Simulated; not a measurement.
**C_i (6-fold void) in C (Fd-3m), charge +2**

One charge state (+2) of a self-interstitial in C (Fd-3m), run in a cell of 128 host atoms with 1 C put in.

Calculated with an electronic-structure code; plane-wave PAW DFT, PBEsol; relaxation and single points of a defect supercell at fixed charge in a uniform background.

## 1. Set-up

The cell holds 129 atoms: 129 C. Cell: a = 10.052 Å, b = 10.052 Å, c = 10.052 Å, α = 60.0°, β = 60.0°, γ = 60.0°. It derives from C (space group Fd-3m). Nearest the centre at fractional (0.531, 0.156, 0.656): C129 at 0.00 Å, C78 at 1.47 Å, C72 at 1.47 Å, C70 at 1.47 Å, C79 at 1.47 Å, C77 at 1.47 Å, C71 at 1.47 Å, C48 at 2.31 Å. The cell carries charge +2.

Screening for the image-charge correction: ε∞ = 5.87, ε0 = 5.87, from a response run on this crystal (DFPT, PBEsol) at that run's own cell.

The cell's shortest repeat is 10.1 Å.

The total moment is held at 2 μB.

## 2. Relaxation, PBEsol

Random displacements of about 0.05 Å break the site symmetry at the start, so that the relaxation can reach a distorted minimum if there is one. Forces are taken at one point at (¼, ¼, ¼). The cell holds 2 electrons fewer than the neutral one, with a uniform background that keeps it neutral on the whole. The moment is locked at 2 μB to get this spin state; other moments, where tried, are runs of their own.

The input, qp2_M2.relax/input.yaml:

```yaml
crystal:
  lattice:
    - [0.0, 1.7769015, 1.7769015]
    - [1.7769015, 0.0, 1.7769015]
    - [1.7769015, 1.7769015, 0.0]
  atoms:
    - { symbol: C, position: [0.0, 0.0, 0.0] }
    - { symbol: C, position: [0.25, 0.25, 0.25] }
  supercell: [4, 4, 4]
  defects:
    - { interstitial: { symbol: C, position: [0.53125, 0.15625, 0.65625] } }
total_charge: 2
basis:
  ecutwfc: 420
  xc_grid: 2
hamiltonian:
  xc: pbesol
kpoints:
  mp_grid: { grid: [1, 1, 1], shift: [0.25, 0.25, 0.25] }
magnetization:
  spin_polarized: true
  initial_magnetization: 2
  spin_locking: { lock_magnetization: hard }
scf:
  occupations: { method: fixed }
  max_iter: 60
output:
  forces: true
  charged_corrections: { epsilon: 5.87, static_epsilon: 5.87 }
relax:
  f_tol: 0.02
  max_steps: 80
  random_displacement: { amplitude: 0.05, seed: 7010 }
checkpoint:
  write: "../qp2_M2.relax.run"
  compress: false
  write_wavefunctions: true
  write_every: 100000
```

On the command line:

```
$ dft run input.yaml --threads 8 --pin off --max-ram 22609MiB --backend cpu --events-out ev --progress --plain --runs-dir out
```

Numbers of over 12 decimals in the logs are rounded to 6 here.

The program printed:

```text
[... repeated set-up lines and file paths are left out, and long positions are rounded to six places ...]
Engine: dft, aarch64-unknown-linux-gnu
Pseudopotentials: kind: paw
Pseudopotential: C, paw, valence charge 4, recommended cutoff 420 eV (normal), C.paw
Functional definition: PBEsol
  exchange = pbesol_x
  correlation = pbesol_c
Crystal: 129 atoms, lattice volume = 718.125 Å³
Basis set: ecut = 420 eV, 14163 PW (Γ), exchange–correlation on 144×144×144 points (8 copies of the dense FFT grid, shifted against one another)
Bands: 387, of which v1, the nominal top of the filled ones, is band 257 counted from 1 (256 counted from 0)
Symmetry: 1 space group operations
k-points: 1
Non-local potential: C, projectors of the file, l = 0: 2, l = 1: 2, l = 2: 1
PAW form: soft (Blöchl's): semilocal exchange-correlation on the pseudo side does not see the compensation charge
PAW frozen core: C, regenerated for the run's functional, and the local potential with it (the file was generated under x = pbe(κ = 0.804, μ = 0.219515), c = pbe(β = 0.066725))
PAW one-centre angular grid: C, 110 points (default); XC on 64 Gauss nodes
Initial density: superposition of atomic densities (chi_scale 0.1, normalization cell)
Starting moments: Σ|m| = 2 μB on 129 of 129 sites
Initial wavefunctions: pseudopotential atomic-orbital guess
Functional: x = pbesol(κ = 0.804, μ = 0.123457), c = pbesol(β = 0.046)
SCF iter   1: F=—  HF=-31853.696924 eV  |F-HF|=—  |Δ(HF+E_count)|=         —  Δρ=7.16e-2 (↑7.16e-2 ↓7.10e-2)  dr2=1.04e2  dr2_m=1.55e-1  M=2.000 μB ∫|m|=2.001 μB  β_m=0.30  ethr=3.10e-3  ⟨swp⟩=5.0  Hψ=2616  notcnv=0  defer=254
preconditioner: auto → Resta (q_TF=auto, 2.580 Å⁻¹)  ε∞=4.3  [insulator: Δε(μ)=0.051 eV  Ē_g=17.231 eV  n_scr=180 (ndim 8)  ℏωp=31.4 eV  f_vac=0.000  ε∞_Penn≈4.3]
spin=Collinear: Resta preconditioning applied to the charge; magnetization (m = ρ↑ − ρ↓) channel mixes plain (no charge-response kernel on spin).
SCF iter   2: F=—  HF=-31837.582373 eV  |F-HF|=—  |Δ(HF+E_count)|=    1.61e1  Δρ=5.19e-2 (↑5.19e-2 ↓5.13e-2)  dr2=5.52e1  dr2_m=4.87e-2  M=2.000 μB ∫|m|=2.003 μB  β_m=0.65  ethr=3.10e-3  ⟨swp⟩=3.0  Hψ=1308  notcnv=0  defer=256
SCF iter   3: F=—  HF=-31818.417085 eV  |F-HF|=—  |Δ(HF+E_count)|=    1.92e1  Δρ=1.47e-2 (↑4.50e-3 ↓1.47e-2)  dr2=4.50e0  dr2_m=2.50e-1  M=2.000 μB ∫|m|=2.045 μB  β_m=0.56  ethr=3.10e-3  ⟨swp⟩=3.0  Hψ=1049  notcnv=0  defer=256
SCF iter   4: F=—  HF=-31818.062125 eV  |F-HF|=—  |Δ(HF+E_count)|=   3.55e-1  Δρ=3.94e-3 (↑3.37e-3 ↓3.94e-3)  dr2=2.78e-1  dr2_m=6.00e-3  M=2.000 μB ∫|m|=2.049 μB  β_m=0.66  ethr=8.75e-4  ⟨swp⟩=3.0  Hψ=1057  notcnv=0  defer=256
SCF iter   5: F=—  HF=-31818.180722 eV  |F-HF|=—  |Δ(HF+E_count)|=   1.19e-1  Δρ=1.87e-3 (↑1.15e-3 ↓1.87e-3)  dr2=5.35e-2  dr2_m=3.17e-3  M=2.000 μB ∫|m|=2.051 μB  β_m=0.83  ethr=5.41e-5  ⟨swp⟩=2.0  Hψ=765  notcnv=0  defer=256
SCF iter   6: F=—  HF=-31818.194918 eV  |F-HF|=—  |Δ(HF+E_count)|=   1.42e-2  Δρ=4.41e-4 (↑2.69e-4 ↓4.41e-4)  dr2=2.84e-3  dr2_m=3.21e-4  M=2.000 μB ∫|m|=2.051 μB  β_m=0.87  ethr=1.04e-5  ⟨swp⟩=3.0  Hψ=915  notcnv=0  defer=256
SCF iter   7: F=—  HF=-31818.194479 eV  |F-HF|=—  |Δ(HF+E_count)|=   4.39e-4  Δρ=1.31e-4 (↑9.46e-5 ↓1.31e-4)  dr2=3.90e-4  dr2_m=3.90e-5  M=2.000 μB ∫|m|=2.052 μB  β_m=0.86  ethr=5.52e-7  ⟨swp⟩=2.5  Hψ=1077  notcnv=0  defer=256
SCF iter   8: F=—  HF=-31818.194471 eV  |F-HF|=—  |Δ(HF+E_count)|=   8.25e-6  Δρ=4.69e-5 (↑2.82e-5 ↓4.69e-5)  dr2=4.31e-5  dr2_m=4.32e-6  M=2.000 μB ∫|m|=2.052 μB  β_m=0.81  ethr=7.58e-8  ⟨swp⟩=2.5  Hψ=1037  notcnv=0  defer=256
SCF iter   9: F=—  HF=-31818.194466 eV  |F-HF|=—  |Δ(HF+E_count)|=   4.63e-6  Δρ=9.54e-6 (↑5.24e-6 ↓9.54e-6)  dr2=9.87e-7  dr2_m=2.33e-7  M=2.000 μB ∫|m|=2.052 μB  β_m=0.87  ethr=1.95e-9  ⟨swp⟩=4.0  Hψ=1815  notcnv=0
SCF iter  10: F=-31818.194466 eV  HF=-31818.194466 eV  |F-HF|=7.57e-8  |Δ(HF+E_count)|=   7.20e-8  Δρ=2.10e-6 (↑1.99e-6 ↓2.10e-6)  dr2=1.10e-7  dr2_m=8.00e-9  M=2.000 μB ∫|m|=2.052 μB  ethr=1.92e-10  ⟨swp⟩=2.5  Hψ=1300  notcnv=0
SCF 1 converged in 10 iterations: F = -31818.194466 eV  dr2 = 1.10e-7
  greatest PAW one-centre occupation: 0.783 electrons in one spin orbital (limit 2), on the C atom at site 128 (counted from 0), in its partial waves of l = 0
relax step   1: F+E_penalty+E_count = -31818.19446592 eV  Δ(F+E_penalty+E_count) = +0.000e0 eV  max|allowed force component| = 8.200e0 eV/Å  Δτ_max = 0.0000 Å  (10 SCF iters, dr2 threshold 1.00e-5 eV, accepted)
[... the SCF cycles and remarks between the steps are left out from here to the last step ...]
relax step   2: F+E_penalty+E_count = -31825.69850399 eV  Δ(F+E_penalty+E_count) = -7.504e0 eV  max|allowed force component| = 4.535e0 eV/Å  Δτ_max = 0.0833 Å  (11 SCF iters, dr2 threshold 1.00e-4 eV, accepted)
relax step   3: F+E_penalty+E_count = -31828.13150472 eV  Δ(F+E_penalty+E_count) = -2.433e0 eV  max|allowed force component| = 5.243e0 eV/Å  Δτ_max = 0.2000 Å  (7 SCF iters, dr2 threshold 1.00e-4 eV, accepted)
relax step   4: F+E_penalty+E_count = -31829.26692732 eV  Δ(F+E_penalty+E_count) = -1.135e0 eV  max|allowed force component| = 5.875e0 eV/Å  Δτ_max = 0.2000 Å  (7 SCF iters, dr2 threshold 1.00e-4 eV, accepted)
relax step   5: F+E_penalty+E_count = -31830.37995097 eV  Δ(F+E_penalty+E_count) = -1.113e0 eV  max|allowed force component| = 3.516e0 eV/Å  Δτ_max = 0.2000 Å  (6 SCF iters, dr2 threshold 1.00e-4 eV, accepted)
relax step   6: F+E_penalty+E_count = -31831.89208539 eV  Δ(F+E_penalty+E_count) = -1.512e0 eV  max|allowed force component| = 2.432e0 eV/Å  Δτ_max = 0.2000 Å  (8 SCF iters, dr2 threshold 1.00e-4 eV, accepted)
relax step   7: F+E_penalty+E_count = -31832.46042300 eV  Δ(F+E_penalty+E_count) = -5.683e-1 eV  max|allowed force component| = 1.011e0 eV/Å  Δτ_max = 0.1889 Å  (9 SCF iters, dr2 threshold 1.00e-4 eV, accepted)
relax step   8: F+E_penalty+E_count = -31832.62528174 eV  Δ(F+E_penalty+E_count) = -1.649e-1 eV  max|allowed force component| = 8.705e-1 eV/Å  Δτ_max = 0.0859 Å  (8 SCF iters, dr2 threshold 1.00e-4 eV, accepted)
relax step   9: F+E_penalty+E_count = -31832.64765732 eV  Δ(F+E_penalty+E_count) = -2.238e-2 eV  max|allowed force component| = 5.311e-1 eV/Å  Δτ_max = 0.0324 Å  (6 SCF iters, dr2 threshold 1.00e-4 eV, accepted)
relax step  10: F+E_penalty+E_count = -31832.62113537 eV  Δ(F+E_penalty+E_count) = +2.652e-2 eV  max|allowed force component| = 6.595e-1 eV/Å  Δτ_max = 0.0407 Å  (6 SCF iters, dr2 threshold 1.00e-4 eV, rejected (line search))
relax step  11: F+E_penalty+E_count = -31832.66248761 eV  Δ(F+E_penalty+E_count) = -1.483e-2 eV  max|allowed force component| = 1.489e-1 eV/Å  Δτ_max = 0.0160 Å  (9 SCF iters, accepted)
relax step  12: F+E_penalty+E_count = -31832.66265599 eV  Δ(F+E_penalty+E_count) = -1.684e-4 eV  max|allowed force component| = 1.273e-1 eV/Å  Δτ_max = 0.0023 Å  (5 SCF iters, dr2 threshold 1.74e-6 eV, accepted)
relax step  13: F+E_penalty+E_count = -31832.66286268 eV  Δ(F+E_penalty+E_count) = -2.067e-4 eV  max|allowed force component| = 4.444e-3 eV/Å  Δτ_max = 0.0011 Å  (5 SCF iters, dr2 threshold 1.27e-6 eV, accepted)
iter 1 solved again at ethr=6.00e-12 eV; its pass at ethr=3.10e-3 eV (dr2=3.08e-8 eV) is discarded
SCF iter   1: F=—  HF=-31832.662863 eV  |F-HF|=—  |Δ(HF+E_count)|=         —  Δρ=1.26e-6 (↑1.26e-6 ↓9.74e-7)  dr2=3.07e-8  dr2_m=1.60e-9  M=2.000 μB ∫|m|=2.075 μB  β_m=0.30  ethr=6.00e-12  ⟨swp⟩=1.0  Hψ=1732  notcnv=0  defer=247
SCF iter   2: F=-31832.662863 eV  HF=-31832.662863 eV  |F-HF|=3.92e-9  |Δ(HF+E_count)|=   2.06e-9  Δρ=7.36e-7 (↑6.64e-7 ↓7.36e-7)  dr2=1.17e-8  dr2_m=3.32e-10  M=2.000 μB ∫|m|=2.075 μB  ethr=5.98e-12  ⟨swp⟩=2.5  Hψ=1297  notcnv=0
SCF 14 converged in 2 iterations: F = -31832.662863 eV  dr2 = 1.17e-8
relax step  14: F+E_penalty+E_count = -31832.66286269 eV  Δ(F+E_penalty+E_count) = -9.441e-9 eV  max|allowed force component| = 4.441e-3 eV/Å  Δτ_max = 0.0000 Å  (2 SCF iters, accepted)
NSCF: frozen V_eff on 1 k-points
the band table was solved once a step of the walk had ended and its energy, with any forces and stress, was formed, with the checks that follow a solve (3734 applications of the Hamiltonian). They found nothing against the state; [...]
SCF converged after 2 iterations
Magnetization: 2.0000 μB (258.0000 up, 256.0000 down)
Absolute magnetization: 2.0740 μB (∫|ρ↑−ρ↓|, with the PAW one-centre terms)
Spin contamination: 0.0072 ħ² per cell (⟨S²⟩ above its minimum at these occupations)
Per-site moments (μB) at R_I (Å): [(0.00638065, 0.633056), (0.00521686, 0.633056), (0.00447469, 0.634168), [... 126 left out ...]
Free energy (F): -31832.662863 eV
Harris-Foulkes:  -31832.662863 eV  (|F-HF|=3.92e-9)
Internal energy: -31832.662863 eV  (E = F + TS)
E sigma→0 (E₀):  -31832.662863 eV
Fermi energy:    13.762647 (↑ 14.027570, ↓ 13.296609) eV
--- Per-component energies (eV) ---
  E_band       = 2306.995469
  E_kinetic    = 11913.063185
  E_local      = -7818.466343  (includes V_loc(G=0)·N_el)
  E_nonlocal   = 3453.060376
  E_hartree    = 1702.071004
  E_xc         = -6233.857735
  E_vxc        = -7761.987161  (∫ρ·V_xc dr)
  E_paw        = -12304.306319  (= ΣΔE_a)
  E_vpaw       = -882.817585  (= ΣTr[D̂ρ^β])
  E_aug_tail   = 0.001117  (compensation charges beyond the density's cutoff)
  E_ewald      = -22546.950112
  E_core_change = 2.721965  (= ΣΔE_core)
  E_smearing   = -0.000000  (= −TS)
  E_closure    = 0.000000  (closes the sum)
  E_deformation_potential = 43.944979  (in the stress; not in F)
  Σ components = -31832.662863   (vs F -31832.662863, Δ=0.00e0)
--- Forces (eV/Å), atoms counted from 1 ---
  atom   1  C     -0.00078464     0.00043585     0.00021537
  atom   2  C      0.00029923    -0.00053959     0.00004873
  [... 67 atoms left out ...]
  atom  70  C     -0.00107290     0.00122819     0.00333798
  atom  71  C      0.00087017     0.00055242     0.00033477
  atom  72  C      0.00102418     0.00023331    -0.00031537
  [... 4 atoms left out ...]
  atom  77  C      0.00444076    -0.00130160    -0.00398423
  atom  78  C     -0.00102830     0.00113672     0.00047888
  atom  79  C     -0.00074363     0.00046224     0.00003601
  [... 22 atoms left out ...]
  atom 102  C      0.00108386    -0.00049250    -0.00016604
  atom 103  C     -0.00053950     0.00025521     0.00036456
  [... 5 atoms left out ...]
  atom 109  C     -0.00028351     0.00062025    -0.00004179
  [... 19 atoms left out ...]
  atom 129  C     -0.00160970    -0.00153201     0.00085154
  max |Σ_I F_I| component: 1.46e-5 eV/Å
--- Charged-cell corrections in eV (Makov–Payne, q = +2.000 e, ε = 5.870) ---
  F (periodic)     = -31832.662863  (uncorrected; the corrections below are reported, never added to it)
  E_corr1          = +1.582401  (monopole, q²α_M/2εL)
  F Makov-Payne    = -31831.080461  (F + E_corr1; no measured alignment; for a localised charge, not one spread in a band: unchecked)
  no potential alignment in this run, which stands beside a crystal: run the host's input off dft write-host-input, and read the two finished runs by dft place-levels (neither reads a slab, a wire or a sheet, whose cell leaves a vacuum)
--- Band table (eV) ---
  k-point 0 ↑: bands = ["-8.2431", "-7.4024", "-6.9215", "-6.6864", [... 379 left out ...] "24.5188", "24.5536", "24.5626", "24.6131"]
  k-point 0 ↓: bands = ["-8.1549", "-7.3149", "-6.8510", "-6.6533", [... 379 left out ...] "24.5431", "24.5776", "24.5902", "24.6293"]
--- Relaxed structure (14 steps of the walk, 13 accepted, 0 SCFs on fresh bases) ---
  F+E_penalty+E_count = -31832.66286269 eV   max|allowed force component| = 4.441e-3 eV/Å
  atoms:
    - { symbol: C, position: [0.000518, 0.000305, 0.000674] }
    - { symbol: C, position: [0.063035, 0.062332, 0.063124] }
    [... 67 atoms left out ...]
    - { symbol: C, position: [0.580823, 0.039776, 0.573878] }
    - { symbol: C, position: [0.503849, -0.008425, 0.758911] }
    - { symbol: C, position: [0.564911, 0.057676, 0.820051] }
    [... 4 atoms left out ...]
    - { symbol: C, position: [0.454828, 0.294773, 0.456006] }
    - { symbol: C, position: [0.571577, 0.305484, 0.582149] }
    - { symbol: C, position: [0.501981, 0.246616, 0.763146] }
    [... 22 atoms left out ...]
    - { symbol: C, position: [0.818757, 0.057130, 0.566181] }
    - { symbol: C, position: [0.752689, -0.002901, 0.753771] }
    [... 5 atoms left out ...]
    - { symbol: C, position: [0.757565, 0.246012, 0.504593] }
    [... 19 atoms left out ...]
    - { symbol: C, position: [0.545162, 0.203418, 0.546765] }
```

Wall time 4.5 min (8 threads of Arm Neoverse V2, shared host); peak memory 3.4 GiB; 33 min of CPU time.

Step by step:

```tsv
step	energy less that of the first step (eV)	largest force component (eV/Å)
1	0.0000	8.1997
2	-7.5040	4.5346
3	-9.9370	5.2426
4	-11.0725	5.8752
5	-12.1855	3.5157
6	-13.6976	2.4315
7	-14.2660	1.0112
8	-14.4308	0.8705
9	-14.4532	0.5311
10	-14.4267	0.6595
11	-14.4680	0.1489
12	-14.4682	0.1273
13	-14.4684	0.0044
14	-14.4684	0.0044
```

Relaxation step 10 was tried and not accepted.

The atoms that moved most (Å, from the sites as typed, ahead of the random displacement):

```tsv
atom	dx	dy	dz	length
C129	-0.445	-0.680	0.434	0.921
C77	0.004	-0.634	-0.003	0.634
C70	-0.082	0.211	-0.031	0.228
C78	0.088	0.204	0.014	0.222
C46	0.091	-0.185	-0.022	0.208
C76	-0.078	-0.188	0.022	0.205
C79	0.068	0.107	-0.010	0.127
C101	-0.059	0.108	0.006	0.123
```

The largest force component ends at 0.0044 eV/Å, within the tolerance of 0.02 eV/Å. The energy fell by 14.47 eV, counted from the randomly displaced start.

Neighbours of C129 at the end:

```tsv
atom	distance (Å)
C77	1.287
C70	1.403
C78	1.408
C71	2.171
C109	2.179
C46	2.180
C76	2.184
C101	2.211
C79	2.218
```

Among the bonds that opened: C77–C78 1.54 to 2.18 Å; C77–C70 1.54 to 2.19 Å.

(Part 1 of 2 ends here.)

[Logs are printed without paths, hosts, clocks, repeated set-up lines and the standing remarks that a program may print on its own settings, such as how far it seeks lower states.]

[Hosts, paths, dates, database ids (printed as entryN), source tags and the programs' standing remarks are cut or masked in the printed files.]

[A defect's name tells the site on which it was built; relaxed atoms can leave that site.]

[For some hosts the program warned that the k-mesh of the response run may be too coarse for force constants and the static dielectric constant; such warnings are not shown here.]
